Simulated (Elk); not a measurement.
# Does EuAl2Si2 carry moments in Elk?, part 2 of 2

Wanted: the moments of EuAl2Si2 and the energy gained by spin polarisation.

Elk 11.2.3 (patched build); PBE; all-electron APW+lo, Dirac cores, scalar-relativistic bands.

So far. Step 2 (Start 1: ferro +): After 25 cycles the largest moment stands at 6.76 μB.

## (3) Run 2 (no spin polarisation)

A run without seeds gives the energy of the state without moments.

Contents of elk.in:

```
tasks
  0

xctype
  20

epsengy
  1e-05

maxscl
  100

rgkmax
  7.0

nempty
  12

swidth
  0.003

lmaxi
  3

sppath
  './'

avec
  7.90094492706 0.00000000000 0.00000000000
  -3.95047246353 6.84241902069 0.00000000000
  0.00000000000 0.00000000000 13.71752193866

atoms
  3
  'Eu.in'
  1
  0.0000000000 0.0000000000 0.0000000000   0.000000 0.000000 0.000000
  'Al.in'
  2
  0.3333333333 0.6666666667 0.6298000000   0.000000 0.000000 0.000000
  0.6666666667 0.3333333333 0.3702000000   0.000000 0.000000 0.000000
  'Si.in'
  2
  0.3333333333 0.6666666667 0.2617000000   0.000000 0.000000 0.000000
  0.6666666667 0.3333333333 0.7383000000   0.000000 0.000000 0.000000

ngridk
  8 8 4
```

Started as:

```console
$ OMP_NUM_THREADS=4 elk
```

Numbers of over 12 decimals in the logs are rounded to 6 here.

What it wrote:

```text
Warning(gndstate): core states of species 2 leak from the muffin-tin :   0.4648939348E-03
Warning(gndstate): core states of species 3 leak from the muffin-tin :   0.1350500426E-02

--- INFO.OUT ---
┌─────────────────────────┐
│ Elk code version 11.2.3 │
└─────────────────────────┘

All units are atomic (Hartree, Bohr, etc.)

┌─────────────────────────────────────────────────┐
│ Ground-state run starting from atomic densities │
└─────────────────────────────────────────────────┘

Lattice vectors :
   7.900944927       0.000000000       0.000000000
  -3.950472464       6.842419021       0.000000000
   0.000000000       0.000000000       13.71752194

Species : 1 (Eu)
 parameters loaded from : Eu.in
 name : europium
 nuclear charge    :   -63.00000000
 electronic charge :    63.00000000
 atomic mass :    277013.4259
 muffin-tin radius :    2.800000000
 number of radial points in muffin-tin :   1393
 inner part over the whole radius :   0.9899008687E-02
 number on inner part of muffin-tin    :    997
 approximate nuclear radius :   0.9548609764E-04
 number of mesh points to nuclear radius :    510
 atomic positions (lattice), magnetic fields (Cartesian) :
  1 :   0.00000000  0.00000000  0.00000000    0.00000000  0.00000000  0.00000000

Species : 2 (Al)
 parameters loaded from : Al.in
 name : aluminium
 nuclear charge    :   -13.00000000
 electronic charge :    13.00000000
 atomic mass :    49184.33496
 muffin-tin radius :    2.200000000
 number of radial points in muffin-tin :    793
 inner part over the whole radius :   0.9821194981E-02
 number on inner part of muffin-tin    :    552
 approximate nuclear radius :   0.5839653600E-04
 number of mesh points to nuclear radius :    244
 atomic positions (lattice), magnetic fields (Cartesian) :
  1 :   0.33333333 -0.33333333 -0.37020000    0.00000000  0.00000000  0.00000000
  2 :  -0.33333333  0.33333333  0.37020000    0.00000000  0.00000000  0.00000000

Species : 3 (Si)
 parameters loaded from : Si.in
 name : silicon
 nuclear charge    :   -14.00000000
 electronic charge :    14.00000000
 atomic mass :    51196.73458
 muffin-tin radius :    2.200000000
 number of radial points in muffin-tin :    793
 inner part over the whole radius :   0.9899632250E-02
 number on inner part of muffin-tin    :    553
 approximate nuclear radius :   0.5963282101E-04
 number of mesh points to nuclear radius :    246
 atomic positions (lattice), magnetic fields (Cartesian) :
  1 :   0.33333333 -0.33333333  0.26170000    0.00000000  0.00000000  0.00000000
  2 :  -0.33333333  0.33333333 -0.26170000    0.00000000  0.00000000  0.00000000

Total number of atoms per unit cell :    5
Total muffin-tin volume :    270.3612750
 ratio of muffin-tin to unit cell volume :   0.3645693228

Spin treatment :
 spin-unpolarised

Number of Bravais lattice symmetries :   24
Number of crystal symmetries         :   12
Crystal has inversion symmetry
Real symmetric eigensolver will be used

k-point grid :      8     8     4
k-point offset :    0.000000000       0.000000000       0.000000000
k-point set is reduced with full crystal symmetry group
Total number of k-points :       35

Muffin-tin radius times maximum |G+k| :    7.000000000
 using average radius
Maximum |G+k| for APW functions       :    3.017241379
Maximum (1/2)|G+k|²                   :    4.551872771
Maximum |G| for potential and density :    12.00000000
Constant for pseudocharge density :    8
 order of it for each species :   15  15  15
 order of it for pair densities of each species (exact exchange by exxq0 0: 15) :   14   8   8
Radial integration step length :    1

G-vector grid sizes :     32    32    54
Number of G-vectors :    21521

Maximum angular momentum used for
 APW functions            :    8
 outer part of muffin-tin :    6
 inner part of muffin-tin :    3

Number of empty states         :     60
Total number of valence states :     82
Total number of core states    :     74

Third-order local-orbitals added for an l without core states : T
Total number of local-orbitals :     62

Exchange-correlation functional :     20     0     0
 Perdew-Burke-Ernzerhof, Phys. Rev. Lett. 77, 3865 (1996)
 gradient requirement :    1
 generalised gradient approximation (GGA)

Smearing type :    3
 Fermi-Dirac
Smearing width :   0.3000000000E-02
Effective electronic temperature (K) :    947.3250744

Mixing type :    3
 Broyden mixing, J. Phys. A: Math. Gen. 17, L317 (1984)

Kohn-Sham potential initialised from atomic data

┌──────────────────────────────┐
│ Self-consistent loop started │
└──────────────────────────────┘

┌─────────────────┐
│ Loop number : 1 │
└─────────────────┘

Energies :
 Fermi                       :     0.238542
 sum of occupied eigenvalues :     -7262.7342694486
 electron kinetic            :      12760.222022817
 core electron kinetic       :      12551.521884176
 Coulomb                     :     -24348.876209469
 Coulomb potential           :     -19919.417726575
 nuclear-nuclear             :     -961.74993452713
 electron-nuclear            :     -26870.038312838
 Hartree                     :      3482.9120378958
 Madelung                    :     -14389.167346181
 xc potential                :     -103.53856568986
 exchange                    :     -308.69683401070
 correlation                 :     -5.612257
 electron entropic           :    -0.41149303715412E-02
 total energy                :     -11902.967392384

Density of states at Fermi energy :    142.7088524
 (states/Hartree/unit cell)

Estimated indirect band gap :   0.8427551779E-03
 from k-point 22 to k-point 11
Estimated direct band gap   :   0.2756686383E-02
 at k-point 3

Charges :
 core                        :    74.00000000
 valence                     :    43.00000000
 interstitial                :    12.56296068
 muffin-tins (core leakage)
  species : 1 (Eu)
   atom 1                    :    55.50630376     (  0.1935361646E-04)
  species : 2 (Al)
   atom 1                    :    11.58680510     (  0.4845293062E-03)
   atom 2                    :    11.58680510     (  0.4845293062E-03)
  species : 3 (Si)
   atom 1                    :    12.87856268     (  0.1359593939E-02)
   atom 2                    :    12.87856268     (  0.1359593939E-02)
 total in muffin-tins        :    104.4370393
 total calculated charge     :    116.9957968
 total charge                :    117.0000000
 error                       :   0.4203240242E-02

[... earlier loops left out ...]

┌──────────────────┐
│ Loop number : 33 │
└──────────────────┘

Energies :
 Fermi                       :     0.231119
 sum of occupied eigenvalues :     -7261.3745532327
 electron kinetic            :      12868.317786554
 core electron kinetic       :      12549.723017852
 Coulomb                     :     -24464.115613105
 Coulomb potential           :     -19709.847942523
 nuclear-nuclear             :     -961.74993452713
 electron-nuclear            :     -27310.490299247
 Hartree                     :      3808.1246206690
 Madelung                    :     -14609.191641844
 xc potential                :     -419.84439726313
 exchange                    :     -316.49466759337
 correlation                 :     -5.703827
 electron entropic           :    -0.26348625005214E-01
 total energy                :     -11918.022670175

Density of states at Fermi energy :    1020.120490
 (states/Hartree/unit cell)

Estimated indirect band gap :   0.2770926597E-04
 from k-point 17 to k-point 28
Estimated direct band gap   :   0.3613807273E-03
 at k-point 19

Charges :
 core                        :    74.00000000
 valence                     :    43.00000000
 interstitial                :    9.129451105
 muffin-tins (core leakage)
  species : 1 (Eu)
   atom 1                    :    61.03806538     (  0.1635757964E-04)
  species : 2 (Al)
   atom 1                    :    11.17224221     (  0.4648939348E-03)
   atom 2                    :    11.17224221     (  0.4648939348E-03)
  species : 3 (Si)
   atom 1                    :    12.24399955     (  0.1350500426E-02)
   atom 2                    :    12.24399955     (  0.1350500426E-02)
 total in muffin-tins        :    107.8705489
 total calculated charge     :    116.9961758
 total charge                :    117.0000000
 error                       :   0.3824181233E-02

┌──────────────────────────────┐
│ Self-consistent loop stopped │
└──────────────────────────────┘

Warning : core states of species 2 leak from the muffin-tin :   0.4648939348E-03

Warning : core states of species 3 leak from the muffin-tin :   0.1350500426E-02

Wrote STATE.OUT
```

Wall time 80 s (4 threads of Arm Neoverse N1, shared host); peak memory 0.21 GiB.

This step gave:

```
density of states at the Fermi level : 37.49 states/eV/cell
final state                          : non-magnetic (no spin polarisation)
```

It lies 6700 meV a seeded atom over the first start.

## (4) Energies of the orders

These are free energies at a smearing of 0.0816 eV, so its entropy term is in the differences. They are divided by the number of seeded atoms, so that cells of unlike size compare.

Orders:

```csv
start,final state,typed order kept,energy over the lowest (meV a seeded atom),largest sphere moment (μB),net moment (μB a primitive cell),DOS at the Fermi level (states/eV a primitive cell),mesh matched,CPU time (s)
ferro +,ferromagnetic,yes,0,6.763,6.884,1.87,yes,1776
no spin polarisation,non-magnetic,-,6700,0,0,37.49,yes,292.2
```

## (5) Spin–orbit coupling

Orbital moments arise only with spin–orbit coupling, and measured moments hold them.

The run goes on from the saved lowest state, with the moments along the z axis of the cell.

elk.in, as its differences from that of step 3:

```diff
@@ -1,3 +1,4 @@
 tasks
-  0
+  1
+  15
 
@@ -5,2 +6,5 @@
   20
+
+reducebf
+  0.6
 
@@ -24,2 +28,11 @@
 
+spinpol
+  .true.
+
+spinorb
+  .true.
+
+cmagz
+  .true.
+
 sppath
@@ -36,3 +49,3 @@
   1
-  0.0000000000 0.0000000000 0.0000000000   0.000000 0.000000 0.000000
+  0.0000000000 0.0000000000 0.0000000000   0.000000 0.000000 -0.000500
   'Al.in'
```

Started as:

```console
$ OMP_NUM_THREADS=4 elk
```

What it wrote:

```text
Warning(gndstate): core states of species 2 leak from the muffin-tin :   0.4651923087E-03
Warning(gndstate): core states of species 3 leak from the muffin-tin :   0.1354202933E-02
Warning(chksvso): spin-orbit splittings by the second variation are low [figures from our tests cut]: local-orbitals by j (lorbdm 7 and 8, zora) mend levels alone

--- INFO.OUT ---
┌─────────────────────────┐
│ Elk code version 11.2.3 │
└─────────────────────────┘

All units are atomic (Hartree, Bohr, etc.)

┌──────────────────────────────────────────┐
│ Ground-state run resuming from STATE.OUT │
└──────────────────────────────────────────┘

Lattice vectors :
   7.900944927       0.000000000       0.000000000
  -3.950472464       6.842419021       0.000000000
   0.000000000       0.000000000       13.71752194

Species : 1 (Eu)
 parameters loaded from : Eu.in
 name : europium
 nuclear charge    :   -63.00000000
 electronic charge :    63.00000000
 atomic mass :    277013.4259
 muffin-tin radius :    2.800000000
 number of radial points in muffin-tin :   1393
 inner part over the whole radius :   0.9899008687E-02
 number on inner part of muffin-tin    :    997
 approximate nuclear radius :   0.9548609764E-04
 number of mesh points to nuclear radius :    510
 atomic positions (lattice), magnetic fields (Cartesian) :
  1 :   0.00000000  0.00000000  0.00000000    0.00000000  0.00000000  0.00000000

Species : 2 (Al)
 parameters loaded from : Al.in
 name : aluminium
 nuclear charge    :   -13.00000000
 electronic charge :    13.00000000
 atomic mass :    49184.33496
 muffin-tin radius :    2.200000000
 number of radial points in muffin-tin :    793
 inner part over the whole radius :   0.9821194981E-02
 number on inner part of muffin-tin    :    552
 approximate nuclear radius :   0.5839653600E-04
 number of mesh points to nuclear radius :    244
 atomic positions (lattice), magnetic fields (Cartesian) :
  1 :   0.33333333 -0.33333333 -0.37020000    0.00000000  0.00000000  0.00000000
  2 :  -0.33333333  0.33333333  0.37020000    0.00000000  0.00000000  0.00000000

Species : 3 (Si)
 parameters loaded from : Si.in
 name : silicon
 nuclear charge    :   -14.00000000
 electronic charge :    14.00000000
 atomic mass :    51196.73458
 muffin-tin radius :    2.200000000
 number of radial points in muffin-tin :    793
 inner part over the whole radius :   0.9899632250E-02
 number on inner part of muffin-tin    :    553
 approximate nuclear radius :   0.5963282101E-04
 number of mesh points to nuclear radius :    246
 atomic positions (lattice), magnetic fields (Cartesian) :
  1 :   0.33333333 -0.33333333  0.26170000    0.00000000  0.00000000  0.00000000
  2 :  -0.33333333  0.33333333 -0.26170000    0.00000000  0.00000000  0.00000000

Total number of atoms per unit cell :    5
Total muffin-tin volume :    270.3612750
 ratio of muffin-tin to unit cell volume :   0.3645693228

Spin treatment :
 spin-polarised
 spin-orbit coupling
 global magnetic field (Cartesian) :    0.000000000       0.000000000       0.000000000
 collinear magnetisation in z-direction

Number of Bravais lattice symmetries :   24
Number of crystal symmetries         :    6
Crystal has inversion symmetry
Real symmetric eigensolver will be used

k-point grid :      8     8     4
k-point offset :    0.000000000       0.000000000       0.000000000
k-point set is reduced with full crystal symmetry group
Total number of k-points :       46

Muffin-tin radius times maximum |G+k| :    7.000000000
 using average radius
Maximum |G+k| for APW functions       :    3.017241379
Maximum (1/2)|G+k|²                   :    4.551872771
Maximum |G| for potential and density :    12.00000000
Constant for pseudocharge density :    8
 order of it for each species :   15  15  15
 order of it for pair densities of each species (exact exchange by exxq0 0: 15) :   14   8   8
Radial integration step length :    1

G-vector grid sizes :     32    32    54
Number of G-vectors :    21521

Maximum angular momentum used for
 APW functions            :    8
 outer part of muffin-tin :    6
 inner part of muffin-tin :    3

Number of empty states         :     60
Total number of valence states :    164
Total number of core states    :     74

Third-order local-orbitals added for an l without core states : T
Total number of local-orbitals :     62

Exchange-correlation functional :     20     0     0
 Perdew-Burke-Ernzerhof, Phys. Rev. Lett. 77, 3865 (1996)
 gradient requirement :    1
 generalised gradient approximation (GGA)

Smearing type :    3
 Fermi-Dirac
Smearing width :   0.3000000000E-02
Effective electronic temperature (K) :    947.3250744

Mixing type :    3
 Broyden mixing, J. Phys. A: Math. Gen. 17, L317 (1984)

Potential read in from STATE.OUT

┌──────────────────────────────┐
│ Self-consistent loop started │
└──────────────────────────────┘

[... earlier loops left out ...]

┌──────────────────┐
│ Loop number : 16 │
└──────────────────┘

Energies :
 Fermi                       :     0.226800
 sum of occupied eigenvalues :     -7257.6089177054
 electron kinetic            :      12868.575205855
 core electron kinetic       :      12548.841927941
 Coulomb                     :     -24464.254598271
 Coulomb potential           :     -19705.802940509
 nuclear-nuclear             :     -961.74993452713
 electron-nuclear            :     -27314.798968697
 Hartree                     :      3812.2943049527
 Madelung                    :     -14611.353128017
 xc potential                :     -419.80367947900
 xc effective B-field        :    -0.577504
 external B-field            :      0.000000
 exchange                    :     -316.92118792543
 correlation                 :     -5.677537
 electron entropic           :    -0.19961995065841E-02
 total energy                :     -11918.280113936
 (external B-field energy excluded from total)

Density of states at Fermi energy :    56.63040179
 (states/Hartree/unit cell)

Estimated indirect band gap :   0.1094653997E-02
 from k-point 13 to k-point 1
Estimated direct band gap   :   0.4573700593E-02
 at k-point 13

Charges :
 core                        :    74.00000000
 valence                     :    43.00000000
 interstitial                :    9.021880869
 muffin-tins (core leakage)
  species : 1 (Eu)
   atom 1                    :    61.11930581     (  0.1777169952E-04)
  species : 2 (Al)
   atom 1                    :    11.17521639     (  0.4651923087E-03)
   atom 2                    :    11.17521639     (  0.4651923087E-03)
  species : 3 (Si)
   atom 1                    :    12.25419027     (  0.1354202933E-02)
   atom 2                    :    12.25419027     (  0.1354202933E-02)
 total in muffin-tins        :    107.9781191
 total calculated charge     :    116.9961619
 total charge                :    117.0000000
 error                       :   0.3838053710E-02

Moments :
 interstitial                :   0.1926561550
 muffin-tins
  species : 1 (Eu)
   atom 1                    :    6.713892774
  species : 2 (Al)
   atom 1                    :  -0.6994217769E-02
   atom 2                    :  -0.6994217769E-02
  species : 3 (Si)
   atom 1                    :  -0.3135479866E-01
   atom 2                    :  -0.3135479866E-01
 total in muffin-tins        :    6.637194742
 total moment                :    6.829850897

┌──────────────────────────────┐
│ Self-consistent loop stopped │
└──────────────────────────────┘

Warning : core states of species 2 leak from the muffin-tin :   0.4651923087E-03

Warning : core states of species 3 leak from the muffin-tin :   0.1354202933E-02

Wrote STATE.OUT
```

The job ended after 9.3 min (4 threads; peak memory 0.49 GiB; 36 min of CPU time).

Spin moment in the muffin-tin sphere by atom:

```csv
atom,spin moment in the muffin-tin sphere (μB)
Eu1,6.71
Al2,-0.01
Al3,-0.01
Si4,-0.03
Si5,-0.03
```

This step gave:

```
density of states at the Fermi level : 2.081 states/eV/cell
moment between the spheres           : 0.1927 μB
magnetization                        : 6.830 μB
final state                          : ferromagnetic
```

Orbital moment <L> in the sphere by atom:

```csv
atom,x (μB),y (μB),z (μB),size
Eu1,0.000,0.000,-0.316,0.316
Al2,0.000,0.000,0.000,0.000
Al3,0.000,0.000,0.000,0.000
Si4,0.000,0.000,0.001,0.001
Si5,0.000,0.000,0.001,0.001
```

## (6) Results

| Quantity | Value |
| --- | --- |
| lower run | with moments |
| largest site moment | 6.76 μB |
| energy gained by spin polarisation | 6700 meV a seeded atom |
| with spin–orbit coupling: largest spin moment and its orbital moment | 6.71 and -0.316 μB |

**Reading.** The crystal holds moments, up to 6.76 μB, and gains 6700 meV a seeded atom by them. The shell is near half filling, so the orbital moment is small beside the spin. A half-filled f shell should have none: without a U, f states near the Fermi level give this artefact. No antiferromagnetic order was tried, so the session says nothing on how the moments order. The f shell is half filled, so the spin-only picture is fair. Without a U the functional spreads the 4f electrons too much, so the state and its energies are unreliable.

[Logs and program files are shortened in this print: banners, set-up blocks, solver, clock and traceback lines can be left out without a mark of their own.]

[Logs are printed without paths, hosts, clocks, repeated set-up lines and the standing remarks that a program may print on its own settings, such as how far it seeks lower states.]

[Hosts, paths, dates, database ids (printed as entryN), source tags and the programs' standing remarks are cut or masked in the printed files.]

[Where a cell is said to come from a database of computed structures, the database is the Materials Project.]
